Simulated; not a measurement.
# Collinear magnetic orders of CuO (Tenorite), part 3 of 3

Does CuO (Tenorite) prefer parallel or opposed moments?

Plane-wave spin-polarised DFT; first run at PBE with U = 6 eV on Cu d; each input names its own settings.

So far, largest site moment (μB): step 2 (order 1, typed as ferro ++) 0.646; step 5 (start 4: antiferro q=(1/2,1/2,1/2) +−+−) 0.595; step 6 (run 5 (antiferro q=(1/2,1/2,0) +−+−)) 0.581; step 7 (start 6: antiferro q=(0,0,1/2) +−+−) 0.601; step 8 (start 7: antiferro +−) 0.576.

In doubt: couplings from runs with rigid moments are approximate, which bears on exchange couplings and what follows from them.

## (10) Order 9, typed as antiferro q=(0,1/2,0) +−+−

Level of this step: PBE with U = 6 eV on Cu d; plane-wave spin-polarised DFT, collinear, default PAW files, self-consistent single point.

An open shell under U can end in several orbital states, so this order is run again from the occupation matrices of the lowest run so far.

Input file input.yaml:

```yaml
crystal:
  lattice:
    - [2.34185, -1.7113, 0.0]
    - [4.6837, 3.4226, 0.0]
    - [-0.8500274268, 0.0, 5.0578693947]
  atoms:
    - { symbol: Cu, position: [0.0, 0.25, 0.0], spin: 1.0 }
    - { symbol: Cu, position: [0.0, 0.75, 0.0], spin: -1.0 }
    - { symbol: Cu, position: [0.5, 0.0, 0.5], spin: 1.0 }
    - { symbol: Cu, position: [0.5, 0.5, 0.5], spin: -1.0 }
    - { symbol: O, position: [0.5816, 0.2092, 0.25] }
    - { symbol: O, position: [0.5816, 0.7092, 0.25] }
    - { symbol: O, position: [0.4184, 0.2908, 0.75] }
    - { symbol: O, position: [0.4184, 0.7908, 0.75] }
magnetization:
  spin_polarized: true
kpoints:
  mp_grid: { grid: [12, 6, 6] }
hamiltonian:
  xc: pbe
  hubbard:
    occupation_matrices:
      a0_more:
        matrix:
          - [0.9962, -0.0008, -0.0014, -0.0017, 0.0036]
          - [-0.0008, 0.9905, 0.0054, -0.0024, 0.003]
          - [-0.0014, 0.0054, 0.9904, 0.0008, 0.0039]
          - [-0.0017, -0.0024, 0.0008, 0.9957, 0.0028]
          - [0.0036, 0.003, 0.0039, 0.0028, 0.987]
      a0_less:
        matrix:
          - [0.9958, 0.0031, -0.0045, 0.0011, 0.0047]
          - [0.0031, 0.6622, 0.2451, -0.111, -0.0347]
          - [-0.0045, 0.2451, 0.8157, 0.0801, 0.0315]
          - [0.0011, -0.111, 0.0801, 0.9599, -0.0097]
          - [0.0047, -0.0347, 0.0315, -0.0097, 0.9819]
      a1_more:
        matrix:
          - [0.9962, -0.0008, 0.0014, -0.0017, -0.0036]
          - [-0.0008, 0.9905, -0.0054, -0.0024, -0.003]
          - [0.0014, -0.0054, 0.9904, -0.0008, 0.0039]
          - [-0.0017, -0.0024, -0.0008, 0.9957, -0.0028]
          - [-0.0036, -0.003, 0.0039, -0.0028, 0.987]
      a1_less:
        matrix:
          - [0.9958, 0.0031, 0.0045, 0.0011, -0.0047]
          - [0.0031, 0.6622, -0.2451, -0.111, 0.0347]
          - [0.0045, -0.2451, 0.8157, -0.0801, 0.0315]
          - [0.0011, -0.111, -0.0801, 0.9599, 0.0097]
          - [-0.0047, 0.0347, 0.0315, 0.0097, 0.9819]
    sites:
      - { site: 0, l: d, u_eff: 6.0, starting_ns: [{ spin: up, occupation_matrix: a0_more }, { spin: down, occupation_matrix: a0_less }] }
      - { site: 1, l: d, u_eff: 6.0, starting_ns: [{ spin: up, occupation_matrix: a0_less }, { spin: down, occupation_matrix: a0_more }] }
      - { site: 2, l: d, u_eff: 6.0, starting_ns: [{ spin: up, occupation_matrix: a1_more }, { spin: down, occupation_matrix: a1_less }] }
      - { site: 3, l: d, u_eff: 6.0, starting_ns: [{ spin: up, occupation_matrix: a1_less }, { spin: down, occupation_matrix: a1_more }] }
scf:
  occupations: { method: fermi_dirac, width: 0.05 }
  lower_state_search: "off"
checkpoint:
  write: ground.run
  compress: false
  write_wavefunctions: false
  write_every: 100000
```

On the command line:

```sh
$ dft run input.yaml --threads 2 --pin off --max-ram 5120MiB --backend cpu --events-out ev --progress --plain --runs-dir out
```

Numbers of over 12 decimals in the logs are rounded to 6 here.

The program printed:

```text
[...]
Crystal: 8 atoms, lattice volume = 81.080 Å³
Basis set: ecut = 420 eV, 1581 PW (Γ)
Bands: 63, of which v1, the nominal top of the filled ones, is band 50 counted from 1 (49 counted from 0)
Symmetry: 1 space group operations
[...]
k-points: 220 of 432 (time reversal used)
[...]
Starting moments: Σ|m| = 4 μB on 4 of 8 sites
[...]
Free energy (F): -28760.314429 eV
[...]
Internal energy: -28760.314383 eV  (E = F + TS)
E sigma→0 (E₀):  -28760.314406 eV
Entropy (-TS):   -0.000046 eV (-0.006 meV/atom)
Fermi energy:    11.858235 eV
[...]
--- Specified on-site occupations, and those of the state reported ---
  electrons in the specified blocks: 37.5012 specified, 37.4706 found
[...]
Occupation matrices written to <dir>
[key lines of the parts left out:]
SCF converged after 18 iterations
Magnetization: 0.0000 μB (50.0000 up, 50.0000 down)
```

It took 94 s on 2 threads of Arm Neoverse V2, shared host; peak memory 1.5 GiB; 3.1 min of CPU time.

The run ends antiferromagnetic, with moments up to 0.602 μB, 20.3 meV an atom below the first run in free energy.

It ends on the same state as the earlier run of this order.

## (11) Order 10, typed as ferro ++

The same order again, its shells started from the orbital state of the lowest run.

Edit input.yaml of step 10 so:

```diff
@@ -3,13 +3,9 @@
     - [2.34185, -1.7113, 0.0]
-    - [4.6837, 3.4226, 0.0]
+    - [2.34185, 1.7113, 0.0]
     - [-0.8500274268, 0.0, 5.0578693947]
   atoms:
-    - { symbol: Cu, position: [0.0, 0.25, 0.0], spin: 1.0 }
-    - { symbol: Cu, position: [0.0, 0.75, 0.0], spin: -1.0 }
+    - { symbol: Cu, position: [0.0, 0.5, 0.0], spin: 1.0 }
     - { symbol: Cu, position: [0.5, 0.0, 0.5], spin: 1.0 }
-    - { symbol: Cu, position: [0.5, 0.5, 0.5], spin: -1.0 }
-    - { symbol: O, position: [0.5816, 0.2092, 0.25] }
-    - { symbol: O, position: [0.5816, 0.7092, 0.25] }
-    - { symbol: O, position: [0.4184, 0.2908, 0.75] }
-    - { symbol: O, position: [0.4184, 0.7908, 0.75] }
+    - { symbol: O, position: [0.5816, 0.4184, 0.25] }
+    - { symbol: O, position: [0.4184, 0.5816, 0.75] }
 magnetization:
@@ -17,3 +13,3 @@
 kpoints:
-  mp_grid: { grid: [12, 6, 6] }
+  mp_grid: { grid: [12, 12, 6] }
 hamiltonian:
@@ -52,5 +48,3 @@
       - { site: 0, l: d, u_eff: 6.0, starting_ns: [{ spin: up, occupation_matrix: a0_more }, { spin: down, occupation_matrix: a0_less }] }
-      - { site: 1, l: d, u_eff: 6.0, starting_ns: [{ spin: up, occupation_matrix: a0_less }, { spin: down, occupation_matrix: a0_more }] }
-      - { site: 2, l: d, u_eff: 6.0, starting_ns: [{ spin: up, occupation_matrix: a1_more }, { spin: down, occupation_matrix: a1_less }] }
-      - { site: 3, l: d, u_eff: 6.0, starting_ns: [{ spin: up, occupation_matrix: a1_less }, { spin: down, occupation_matrix: a1_more }] }
+      - { site: 1, l: d, u_eff: 6.0, starting_ns: [{ spin: up, occupation_matrix: a1_more }, { spin: down, occupation_matrix: a1_less }] }
 scf:
```

The program printed:

```text
[...]
Crystal: 4 atoms, lattice volume = 40.540 Å³
Basis set: ecut = 420 eV, 787 PW (Γ)
Bands: 32, of which v1, the nominal top of the filled ones, is band 25 counted from 1 (24 counted from 0)
Symmetry: 4 space group operations
[...]
k-points: 242 of 864
[...]
Starting moments: Σ|m| = 2 μB on 2 of 4 sites
[...]
Free energy (F): -14380.075905 eV
[...]
Internal energy: -14380.074524 eV  (E = F + TS)
E sigma→0 (E₀):  -14380.075214 eV
Entropy (-TS):   -0.001381 eV (-0.345 meV/atom)
Fermi energy:    11.871145 eV
[...]
--- Specified on-site occupations, and those of the state reported ---
  electrons in the specified blocks: 18.7506 specified, 18.6979 found
[...]
Occupation matrices written to <dir>
[key lines of the parts left out:]
SCF converged after 22 iterations
Magnetization: 1.9908 μB (25.9954 up, 24.0046 down)
```

Run time: 26 s. Hardware: 2 threads; peak memory 0.72 GiB; 50 s of CPU time.

The run ends ferromagnetic, with moments up to 0.646 μB.

It ends on the same state as the earlier run of this order.

## (12) Energies of the orders

Lowest of the starts tried; no proof of the ground state. Ranking, by row:

```
                   typed order        final state  order kept  energy over the lowest (meV an atom)  energy (meV a magnetic atom)  largest moment (μB)  net moment (μB a cell)  atoms
  antiferro q=(1/2,1/2,0) +-+-  antiferromagnetic         yes                                     0                             0                0.581                       0      8
                  antiferro +-  antiferromagnetic         yes                                 4.092                         8.185                0.576                       0      4
antiferro q=(1/2,1/2,1/2) +-+-  antiferromagnetic         yes                                 12.54                         25.08                0.595                       0      8
    antiferro q=(0,0,1/2) +-+-  antiferromagnetic         yes                                 13.97                         27.94                0.601                       0      8
    antiferro q=(0,1/2,0) +-+-  antiferromagnetic         yes                                 16.07                         32.14                0.602                       0      8
                      ferro ++      ferromagnetic         yes                                  36.4                          72.8                0.646                   1.991      4
```

## (13) Against a Heisenberg model

Couplings from a run on the lowest state (rigid moments), the nearest shells, then any above a tenth of the largest J:

```
 pair  distance (Å)  mean J (meV)  range within the shell (meV)
Cu–Cu          2.90         -1.28                           2.2
Cu–Cu          3.08         -1.09                             0
Cu–Cu          3.17        -0.671                             0
Cu–Cu          3.42        0.0569                             0
Cu–Cu          3.75         -13.9                             0
Cu–Cu          4.67         0.326                             0
Cu–Cu          4.68         0.150                             0
Cu–Cu          5.08        0.0265                             0
Cu–Cu          5.13         -1.48                             0
Cu–Cu          5.80         -1.11                           2.1
```

With E = −Σ J e·e over ordered pairs, summed pair by pair out to 7.80 Å, the orders cost (meV a magnetic atom):

```
                   typed order  self-consistent  from the couplings
  antiferro q=(1/2,1/2,0) +-+-              0.0                 0.0
                  antiferro +-              8.2                 5.2
antiferro q=(1/2,1/2,1/2) +-+-             25.1                22.5
    antiferro q=(0,0,1/2) +-+-             27.9                31.2
    antiferro q=(0,1/2,0) +-+-             32.1                34.8
                      ferro ++             72.8                68.6
```

## (14) What came out

| Item | Value |
| --- | --- |
| lowest state found | antiferromagnetic (typed antiferro q=(1/2,1/2,0) +−+−) |
| largest site moment in that state | 0.581 μB |
| net moment a cell in that state | 0 μB |
| next state | antiferromagnetic, 8.18 meV a magnetic atom higher |

What this shows: Of the runs that finished, the antiferromagnetic state from the start «antiferro q=(1/2,1/2,0) +−+−» lies lowest, with moments up to 0.581 μB, 8.2 meV a magnetic atom below the next, another antiferromagnetic state. A coupling run on the lowest state with moments reads a negative rotation (-49 meV a cell at q = (0.43, 0.43, -0.50) of its cell, a point of a coarse mesh), so another order, collinear or not, may lie lower; for orders in the ranking the self-consistent energies outweigh this reading. The couplings rank the orders as the self-consistent runs do; the largest miss is 4.16 meV, on an order at 72.8 meV.

To bear in mind: The k meshes of the cells are not all equivalent, which blurs small differences. Only free energies at a smearing of 0.05 eV are compared; with states at the Fermi level the differences shift at zero width. Only 6 distinct end states were reached, which is no proof of the ground state: further patterns and wavevectors are not in the ranking. The cell is a database entry; whether it is the phase that this substance takes at low temperature was not checked, so the results belong to this structure alone. The program's own search for lower states was off in the run that this rests on.

[Logs and program files are shortened in this print: banners, set-up blocks, solver, clock and traceback lines can be left out without a mark of their own.]

[Logs are printed without paths, hosts, clocks, repeated set-up lines and the standing remarks that a program may print on its own settings, such as how far it seeks lower states.]

[Hosts, paths, dates, database ids (printed as entryN), source tags and the programs' standing remarks are cut or masked in the printed files.]

[Where a cell is said to come from a database of computed structures, the database is the Materials Project.]
